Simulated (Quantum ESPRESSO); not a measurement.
# Angle-resolved view of monolayer GaS, part 6 of 8

How far below the vacuum do the levels of monolayer GaS lie, and where along the normal do they sit?

Quantum ESPRESSO 7.5; DFT, PBEsol, plane waves, ultrasoft GBRV pseudopotentials, scalar-relativistic (the session's first sound run).

So far. Step 2 (The crystal that the slab is cut from: self-consistent …): At this level the gap is 1.47 eV on the k-mesh of the self-consistent run, which can miss the band edges.

### Step 8. Bands by layer

The bands are solved at chosen points on the fixed potential, and their plane-wave coefficients give each state's share by layer.

Input file bands.in:

```
&control
  calculation = 'bands'
  prefix = 'pes'
  outdir = './tmp'
  pseudo_dir = './pp'
  verbosity = 'high'
/
&system
  ibrav = 0
  nat = 4
  ntyp = 2
  ecutwfc = 40.0
  ecutrho = 200.0
  occupations = 'smearing'
  nbnd = 33
  smearing = 'fd'
  degauss = 0.00147
/
&electrons
  conv_thr = 2.4e-08
  mixing_beta = 0.3
  electron_maxstep = 120
  mixing_mode = 'local-TF'
  diago_full_acc = .true.
/
ATOMIC_SPECIES
S 32.0600 s_pbesol_v1.4.uspp.F.UPF
Ga 69.7230 ga_pbesol_v1.4.uspp.F.UPF
CELL_PARAMETERS angstrom
 3.584999900 0.000000000 0.000000000
 -1.792499950 3.104699540 0.000000000
 0.000000000 0.000000000 19.650001070
ATOMIC_POSITIONS crystal
S 0.666666670 0.333333330 0.616359100
Ga 0.333333330 0.666666670 0.561676100
Ga 0.333333330 0.666666670 0.438323900
S 0.666666670 0.333333330 0.383640900
K_POINTS crystal
48
 0.33333333 0.33333333 0.00000000 1
 0.31666667 0.31666667 0.00000000 1
 0.30000000 0.30000000 0.00000000 1
 0.28333333 0.28333333 0.00000000 1
 0.26666667 0.26666667 0.00000000 1
 0.25000000 0.25000000 0.00000000 1
 ! [... 40 more points ...]
 0.36666667 0.26666667 0.00000000 1
 0.35000000 0.30000000 0.00000000 1
```

Run with:

```console
OMP_NUM_THREADS=1 mpirun -n 4 pw.x -nk 4 -in bands.in > bands.out
```

Log:

```text
[banner, memory and clock lines left out]
Program PWSCF v.7.5 starts

          URL

     Atomic positions and unit cell read from directory:
     ./tmp/pes.save/

     Message from routine setup:
     using ibrav=0 with symmetry is DISCOURAGED, use correct ibrav instead

     G-vector sticks info

     bravais-lattice index     =            0
     lattice parameter (alat)  =       6.7747  a.u.
     unit-cell volume          =    1475.9373 (a.u.)^3
     number of atoms/cell      =            4
     number of atomic types    =            2
     number of electrons       =        50.00
     number of Kohn-Sham states=           33
     kinetic-energy cutoff     =      40.0000  Ry
     charge density cutoff     =     200.0000  Ry
     Exchange-correlation= SLA  PW   PSX  PSC
                           (   1   4  10   8   0   0   0)

     celldm(1)=   6.774668  celldm(2)=   0.000000  celldm(3)=   0.000000
     celldm(4)=   0.000000  celldm(5)=   0.000000  celldm(6)=   0.000000

     crystal axes: (cart. coord. in units of alat)
               a(1) = (   1.000000   0.000000   0.000000 )
               a(2) = (  -0.500000   0.866025   0.000000 )
               a(3) = (   0.000000   0.000000   5.481172 )

     reciprocal axes: (cart. coord. in units 2 pi/alat)
               b(1) = (  1.000000  0.577351 -0.000000 )
               b(2) = (  0.000000  1.154701  0.000000 )
               b(3) = (  0.000000 -0.000000  0.182443 )

     PseudoPot. # 1 for S  read from file:
     ./pp/s_pbesol_v1.4.uspp.F.UPF
     Pseudo is Ultrasoft + core correction, Zval =  6.0
     Generated by new atomic code, or converted to UPF format
     Using radial grid of  907 points,  6 beta functions with:
                l(1) =   0
                l(2) =   0
                l(3) =   1
                l(4) =   1
                l(5) =   2
                l(6) =   2
     Q(r) pseudized with  8 coefficients,  rinner =    1.300   1.300   1.300
                                                       1.300   1.300

     PseudoPot. # 2 for Ga read from file:
     ./pp/ga_pbesol_v1.4.uspp.F.UPF
     Pseudo is Ultrasoft + core correction, Zval = 19.0
     Generated by new atomic code, or converted to UPF format
     Using radial grid of  871 points,  6 beta functions with:
                l(1) =   0
                l(2) =   0
                l(3) =   1
                l(4) =   1
                l(5) =   2
                l(6) =   2
     Q(r) pseudized with  8 coefficients,  rinner =    1.250   1.250   1.250
                                                       1.250   1.250

     atomic species   valence    mass     pseudopotential
     S                 6.00    32.06000     S ( 1.00)
     Ga               19.00    69.72300     Ga( 1.00)

     12 Sym. Ops. (no inversion) found

                                    s                        frac. trans.

      isym =  1     identity

 cryst.   s( 1) = (     1          0          0      )
                  (     0          1          0      )
                  (     0          0          1      )

 cart.    s( 1) = (  1.0000000  0.0000000  0.0000000 )
                  (  0.0000000  1.0000000  0.0000000 )
                  (  0.0000000  0.0000000  1.0000000 )

      isym =  2     180 deg rotation - cart. axis [0,1,0]

 cryst.   s( 2) = (    -1          0          0      )
                  (     1          1          0      )
                  (     0          0         -1      )

 cart.    s( 2) = ( -1.0000000  0.0000000  0.0000000 )
                  (  0.0000000  1.0000000  0.0000000 )
                  (  0.0000000  0.0000000 -1.0000000 )

      isym =  3     120 deg rotation - cryst. axis [0,0,1]

 cryst.   s( 3) = (     0          1          0      )
                  (    -1         -1          0      )
                  (     0          0          1      )

 cart.    s( 3) = ( -0.5000000 -0.8660258  0.0000000 )
                  (  0.8660250 -0.5000000  0.0000000 )
                  (  0.0000000  0.0000000  1.0000000 )

      isym =  4     120 deg rotation - cryst. axis [0,0,-1]

 cryst.   s( 4) = (    -1         -1          0      )
                  (     1          0          0      )
                  (     0          0          1      )

 cart.    s( 4) = ( -0.5000000  0.8660258  0.0000000 )
                  ( -0.8660250 -0.5000000  0.0000000 )
                  (  0.0000000  0.0000000  1.0000000 )

      isym =  5     180 deg rotation - cryst. axis [1,-1,0]

 cryst.   s( 5) = (     0         -1          0      )
[...]
cart.    s( 5) = (  0.5000000 -0.8660258  0.0000000 )
[...]
isym =  6     180 deg rotation - cryst. axis [2,1,0]

 cryst.   s( 6) = (     1          1          0      )
[...]
cart.    s( 6) = (  0.5000000  0.8660258  0.0000000 )
[...]
isym =  7     inv. 180 deg rotation - cart. axis [0,0,1]

 cryst.   s( 7) = (     1          0          0      )
[...]
cart.    s( 7) = (  1.0000000  0.0000000  0.0000000 )
[...]
isym =  8     inv. 180 deg rotation - cart. axis [1,0,0]

 cryst.   s( 8) = (    -1          0          0      )
[...]
cart.    s( 8) = ( -1.0000000  0.0000000  0.0000000 )
[...]
isym =  9     inv.  60 deg rotation - cryst. axis [0,0,1]

 cryst.   s( 9) = (    -1         -1          0      )
[...]
cart.    s( 9) = ( -0.5000000  0.8660258  0.0000000 )
[...]
isym = 10     inv.  60 deg rotation - cryst. axis [0,0,-1]

 cryst.   s(10) = (     0          1          0      )
[...]
cart.    s(10) = ( -0.5000000 -0.8660258  0.0000000 )
[...]
isym = 11     inv. 180 deg rotation - cryst. axis [0,1,0]

 cryst.   s(11) = (     1          1          0      )
                  (     0         -1          0      )
                  (     0          0          1      )

 cart.    s(11) = (  0.5000000  0.8660258  0.0000000 )
                  (  0.8660250 -0.5000000  0.0000000 )
                  (  0.0000000  0.0000000  1.0000000 )

      isym = 12     inv. 180 deg rotation - cryst. axis [1,1,0]

 cryst.   s(12) = (     0         -1          0      )
                  (    -1          0          0      )
                  (     0          0          1      )

 cart.    s(12) = (  0.5000000 -0.8660258  0.0000000 )
                  ( -0.8660250 -0.5000000  0.0000000 )
                  (  0.0000000  0.0000000  1.0000000 )

   Cartesian axes

     site n.     atom                  positions (alat units)
         1        S      tau(   1) = (   0.5000000   0.2886750   3.3783702  )
[...]
k(    1) = (   0.3333333   0.5773505   0.0000000), wk =   0.0416667
        k(    2) = (   0.3166667   0.5484830   0.0000000), wk =   0.0416667
        k(    3) = (   0.3000000   0.5196155   0.0000000), wk =   0.0416667
        k(    4) = (   0.2833333   0.4907480   0.0000000), wk =   0.0416667
        k(    5) = (   0.2666667   0.4618804   0.0000000), wk =   0.0416667
        k(    6) = (   0.2500000   0.4330129   0.0000000), wk =   0.0416667
        k(    7) = (   0.2333333   0.4041454   0.0000000), wk =   0.0416667
        k(    8) = (   0.2166667   0.3752779   0.0000000), wk =   0.0416667
        k(    9) = (   0.2000000   0.3464103   0.0000000), wk =   0.0416667
        k(   10) = (   0.1833333   0.3175428   0.0000000), wk =   0.0416667
        k(   11) = (   0.1666667   0.2886753   0.0000000), wk =   0.0416667
        k(   12) = (   0.1500000   0.2598077   0.0000000), wk =   0.0416667
        k(   13) = (   0.1333333   0.2309402   0.0000000), wk =   0.0416667
        k(   14) = (   0.1166667   0.2020727   0.0000000), wk =   0.0416667
        k(   15) = (   0.1000000   0.1732052   0.0000000), wk =   0.0416667
        k(   16) = (   0.0833333   0.1443376   0.0000000), wk =   0.0416667
[...]
cryst. coord.
[...]
k(   41) = (   0.4666667   0.0666667   0.0000000), wk =   0.0416667
        k(   42) = (   0.4500000   0.1000000   0.0000000), wk =   0.0416667
        k(   43) = (   0.4333333   0.1333333   0.0000000), wk =   0.0416667
        k(   44) = (   0.4166667   0.1666667   0.0000000), wk =   0.0416667
        k(   45) = (   0.4000000   0.2000000   0.0000000), wk =   0.0416667
        k(   46) = (   0.3833333   0.2333333   0.0000000), wk =   0.0416667
        k(   47) = (   0.3666667   0.2666667   0.0000000), wk =   0.0416667
        k(   48) = (   0.3500000   0.3000000   0.0000000), wk =   0.0416667

     Dense  grid:    70463 G-vectors     FFT dimensions: (  32,  32, 180)

     Smooth grid:    50603 G-vectors     FFT dimensions: (  27,  27, 150)

     Dynamical RAM for                 wfc:       3.17 MB

     Dynamical RAM for     wfc (w. buffer):       3.17 MB

     Dynamical RAM for           str. fact:       2.15 MB

     Dynamical RAM for           local pot:       0.00 MB

     Dynamical RAM for          nlocal pot:       6.93 MB

     Dynamical RAM for                qrad:       2.27 MB

     Dynamical RAM for          rho,v,vnew:       7.44 MB

     Dynamical RAM for           G-vectors:       4.42 MB

     Dynamical RAM for          h,s,v(r/c):       0.20 MB

     Dynamical RAM for          <psi|beta>:       0.04 MB

     Dynamical RAM for                 psi:       6.35 MB

     Dynamical RAM for                hpsi:       6.35 MB

     Dynamical RAM for                spsi:       6.35 MB

     Dynamical RAM for      wfcinit/wfcrot:       6.37 MB

     Dynamical RAM for           addusdens:      51.34 MB

     The potential is recalculated from file :
     ./tmp/pes.save/charge-density

     negative rho (up, down):  3.390E-04 0.000E+00
     Starting wfcs are   32 randomized atomic wfcs +    1 random wfcs

     Band Structure Calculation
     Davidson diagonalization with overlap

     Computing kpt #:     1  of    12 on this pool

     Computing kpt #:     2  of    12 on this pool

     Computing kpt #:     3  of    12 on this pool

     Computing kpt #:     4  of    12 on this pool

     Computing kpt #:     5  of    12 on this pool

     Computing kpt #:     6  of    12 on this pool

     Computing kpt #:     7  of    12 on this pool

     Computing kpt #:     8  of    12 on this pool

     Computing kpt #:     9  of    12 on this pool

     Computing kpt #:    10  of    12 on this pool

     Computing kpt #:    11  of    12 on this pool

     Computing kpt #:    12  of    12 on this pool

     ethr =  4.80E-11,  avg # of iterations = 58.4

     End of band structure calculation

          k = 0.3333 0.5774 0.0000 (  6333 PWs)   bands (ev):

   -94.7470 -94.7470 -94.7457 -94.7457 -94.7121 -94.6953 -15.7244 -15.6538
   -15.5037 -15.4430 -15.3502 -15.3157 -15.3063 -15.2228 -15.2115 -15.0594
   -12.7453 -12.6327  -8.0496  -7.1543  -5.6247  -5.2038  -3.6000  -2.9251
    -2.7411   1.3216   2.6322   3.6577   4.4422   5.9566   6.7919   7.3665
     7.3845

          k = 0.3167 0.5485 0.0000 (  6335 PWs)   bands (ev):

   -94.7470 -94.7470 -94.7458 -94.7457 -94.7121 -94.6953 -15.7243 -15.6535
   -15.5038 -15.4426 -15.3509 -15.3151 -15.3063 -15.2238 -15.2105 -15.0596
   -12.7566 -12.6425  -8.0477  -7.1531  -5.5927  -5.1708  -3.6363  -2.9322
    -2.7116   1.3442   2.6222   3.6493   4.4623   5.8792   6.7206   7.3408
     7.4150

          k = 0.3000 0.5196 0.0000 (  6327 PWs)   bands (ev):

   -94.7470 -94.7470 -94.7457 -94.7456 -94.7122 -94.6953 -15.7236 -15.6523
   -15.5041 -15.4416 -15.3525 -15.3137 -15.3065 -15.2260 -15.2083 -15.0603
   -12.7929 -12.6739  -8.0343  -7.1397  -5.5021  -5.0793  -3.7415  -2.9550
    -2.6241   1.4100   2.6019   3.6216   4.5143   5.7141   6.6008   7.2132
     7.2991

          k = 0.2833 0.4907 0.0000 (  6315 PWs)   bands (ev):

   -94.7470 -94.7469 -94.7457 -94.7455 -94.7121 -94.6954 -15.7221 -15.6501
   -15.5046 -15.4400 -15.3544 -15.3122 -15.3071 -15.2285 -15.2058 -15.0616
   -12.8561 -12.7288  -7.9992  -7.1002  -5.3624  -4.9413  -3.8937  -2.9945
    -2.4948   1.5128   2.5853   3.5749   4.5801   5.5275   6.5008   6.8733
     7.2442

          k = 0.2667 0.4619 0.0000 (  6307 PWs)   bands (ev):

[...]
7.0795

          k = 0.2500 0.4330 0.0000 (  6297 PWs)   bands (ev):

[...]
6.8442

          k = 0.2333 0.4041 0.0000 (  6299 PWs)   bands (ev):

[...]
6.6607

          k = 0.2167 0.3753 0.0000 (  6309 PWs)   bands (ev):

[...]
6.7234

          k = 0.2000 0.3464 0.0000 (  6293 PWs)   bands (ev):

[...]
6.5351

          k = 0.1833 0.3175 0.0000 (  6303 PWs)   bands (ev):

[...]
6.2736

          k = 0.1667 0.2887 0.0000 (  6297 PWs)   bands (ev):

[...]
6.0128

          k = 0.1500 0.2598 0.0000 (  6301 PWs)   bands (ev):

[...]
5.7804

          k = 0.1333 0.2309 0.0000 (  6301 PWs)   bands (ev):

[...]
5.5885

          k = 0.1167 0.2021 0.0000 (  6285 PWs)   bands (ev):

[...]
5.5036

          k = 0.1000 0.1732 0.0000 (  6271 PWs)   bands (ev):

[...]
5.5451

          k = 0.0833 0.1443 0.0000 (  6273 PWs)   bands (ev):

[...]
5.5619

[...]
k = 0.4667 0.3464 0.0000 (  6338 PWs)   bands (ev):

[...]
7.8652

          k = 0.4500 0.3753 0.0000 (  6324 PWs)   bands (ev):

[...]
7.9266

          k = 0.4333 0.4041 0.0000 (  6330 PWs)   bands (ev):

[...]
8.0048

          k = 0.4167 0.4330 0.0000 (  6334 PWs)   bands (ev):

[...]
8.0737

          k = 0.4000 0.4619 0.0000 (  6311 PWs)   bands (ev):

[...]
8.0190

          k = 0.3833 0.4907 0.0000 (  6303 PWs)   bands (ev):

[...]
7.8912

          k = 0.3667 0.5196 0.0000 (  6313 PWs)   bands (ev):

   -94.7470 -94.7468 -94.7458 -94.7456 -94.7121 -94.6953 -15.7244 -15.6530
   -15.5040 -15.4414 -15.3532 -15.3127 -15.3061 -15.2266 -15.2079 -15.0599
   -12.7809 -12.6637  -8.0611  -7.1724  -5.4911  -5.0600  -3.6980  -2.9482
    -2.6742   1.4036   2.5703   3.6411   4.5023   5.5495   6.3311   7.2807
     7.6290

          k = 0.3500 0.5485 0.0000 (  6327 PWs)   bands (ev):

   -94.7470 -94.7470 -94.7458 -94.7456 -94.7121 -94.6953 -15.7244 -15.6536
   -15.5038 -15.4426 -15.3510 -15.3150 -15.3063 -15.2239 -15.2104 -15.0596
   -12.7551 -12.6412  -8.0512  -7.1575  -5.5912  -5.1682  -3.6297  -2.9314
    -2.7191   1.3435   2.6180   3.6518   4.4617   5.8513   6.6631   7.3432
     7.4448

     XML data file, pseudopotentials, collected wavefunctions

                                        0.00s GPU  (     759 calls)
```

It took 27 s on 4 MPI ranks of Intel Xeon 6975P-C (Granite Rapids), shared host.

A(k,E), total over k along the path and E. Zero: valence-band maximum.

Ten even steps from '_' (0.05 eV⁻¹) to '@' (4.02 eV⁻¹), each cell a mean:
```
::....____....::::::==**##**========++**--........++**::..::
::::------------------::..::----..____..==++++++++++::::::::
::....::::--------==--______::::____________..::..______..::
::::::::--========::::--::--::--++--::______________::--::::
__..::--::..______..--......::::..--==----::....::----....__
--::..________________------..______..----==++++==--::::::--
__________________________________________........__________
____________________________________________________________
____________________________________________________________
____________________________________________________________
__________..::------------------------..____________________
______::--::______..::++%%**--....__..::--..________________
::----..________--**%%@@##@@%%**++--..__..::------------::::
++==----....::++++==++..__..==++--==**++======++==========++
--::....::++%%++====__________--==----++**########==::::----
__..----==++::::--..____________--::..____......::++==::..__
__..::****==--::::--------------::::--..::----------==--..__
--====::..__..::::______________..::..::..__________::====--
--::..______::..__________________..::________________..::--
________..::__________________________::____________________
__....::::____________________________..::..________________
::::::....::--::------::::::::--------::..::--::::------::::
```
Columns: k along the path (Å⁻¹) from 0 to 2.76; rows upwards: E (eV) from -6.17 to 5.51.

A(k,E), top over k along the path and E. Zero: valence-band maximum.

Ten even steps from '0' (0.02 eV⁻¹) to '9' (1.91 eV⁻¹), each cell a mean:
```
100000111124443233442100134111
111112222221112200013444441111
111112222320001200000011100011
111222233213232243200000001211
001110000121112212332110122100
110000000002221000122344321111
000000000000000000000011000000
000000000000000000000000000000
000000000000000000000000000000
000000000000000000000000000000
000001222223332222210000000000
000121000125853100012100000000
112100003689898653100122222111
433211255451014434654444433334
221125754400000343356666631122
012244223100000022100011244210
002553322222222222211222223210
344200121000000012111000001343
321000210000000001200000000023
000012000000000000020000000000
011220000000000000002100000000
222111111111111111111222222222
```
Columns: k along the path (Å⁻¹) from 0 to 2.76; rows upwards: E (eV) from -6.17 to 5.51.

A(k,E), middle over k along the path and E. Zero: valence-band maximum.

Ten even steps from '0' (0.01 eV⁻¹) to '9' (0.91 eV⁻¹), each cell a mean:
```
432111222259996555785211288444
667776543453224310025776654666
322333335420001210000112100123
333457774211111263100000013433
125752100110001114532111245421
774100000001110000255566654577
100000000000000000001122100001
000000000000000000000000000000
000000000000000000000000000000
000000000000000000000000000000
000002444333333334420000000000
001453100001110000135300000000
466300000112111110001465566654
642110011110001101111123333456
331012321100000111123333321233
024322111000000011000011233210
001453211222222211223454442100
112100011000000011122100001211
210000100000000000100000000012
000001000000000000010000000000
000110111100000111101000000000
110025667777777776641011111111
```
Columns: k along the path (Å⁻¹) from 0 to 2.76; rows upwards: E (eV) from -6.17 to 5.51.

[end of part 6 of 8]

[Logs are printed without paths, hosts, clocks, repeated set-up lines and the standing remarks that a program may print on its own settings, such as how far it seeks lower states.]

[Hosts, paths, dates, database ids (printed as entryN), source tags and the programs' standing remarks are cut or masked in the printed files.]

[Maps of the electrostatic potential energy from the unnamed code leave out the sawtooth potential of an applied field or a dipole correction, so their vacuum need not be flat; work functions include it.]
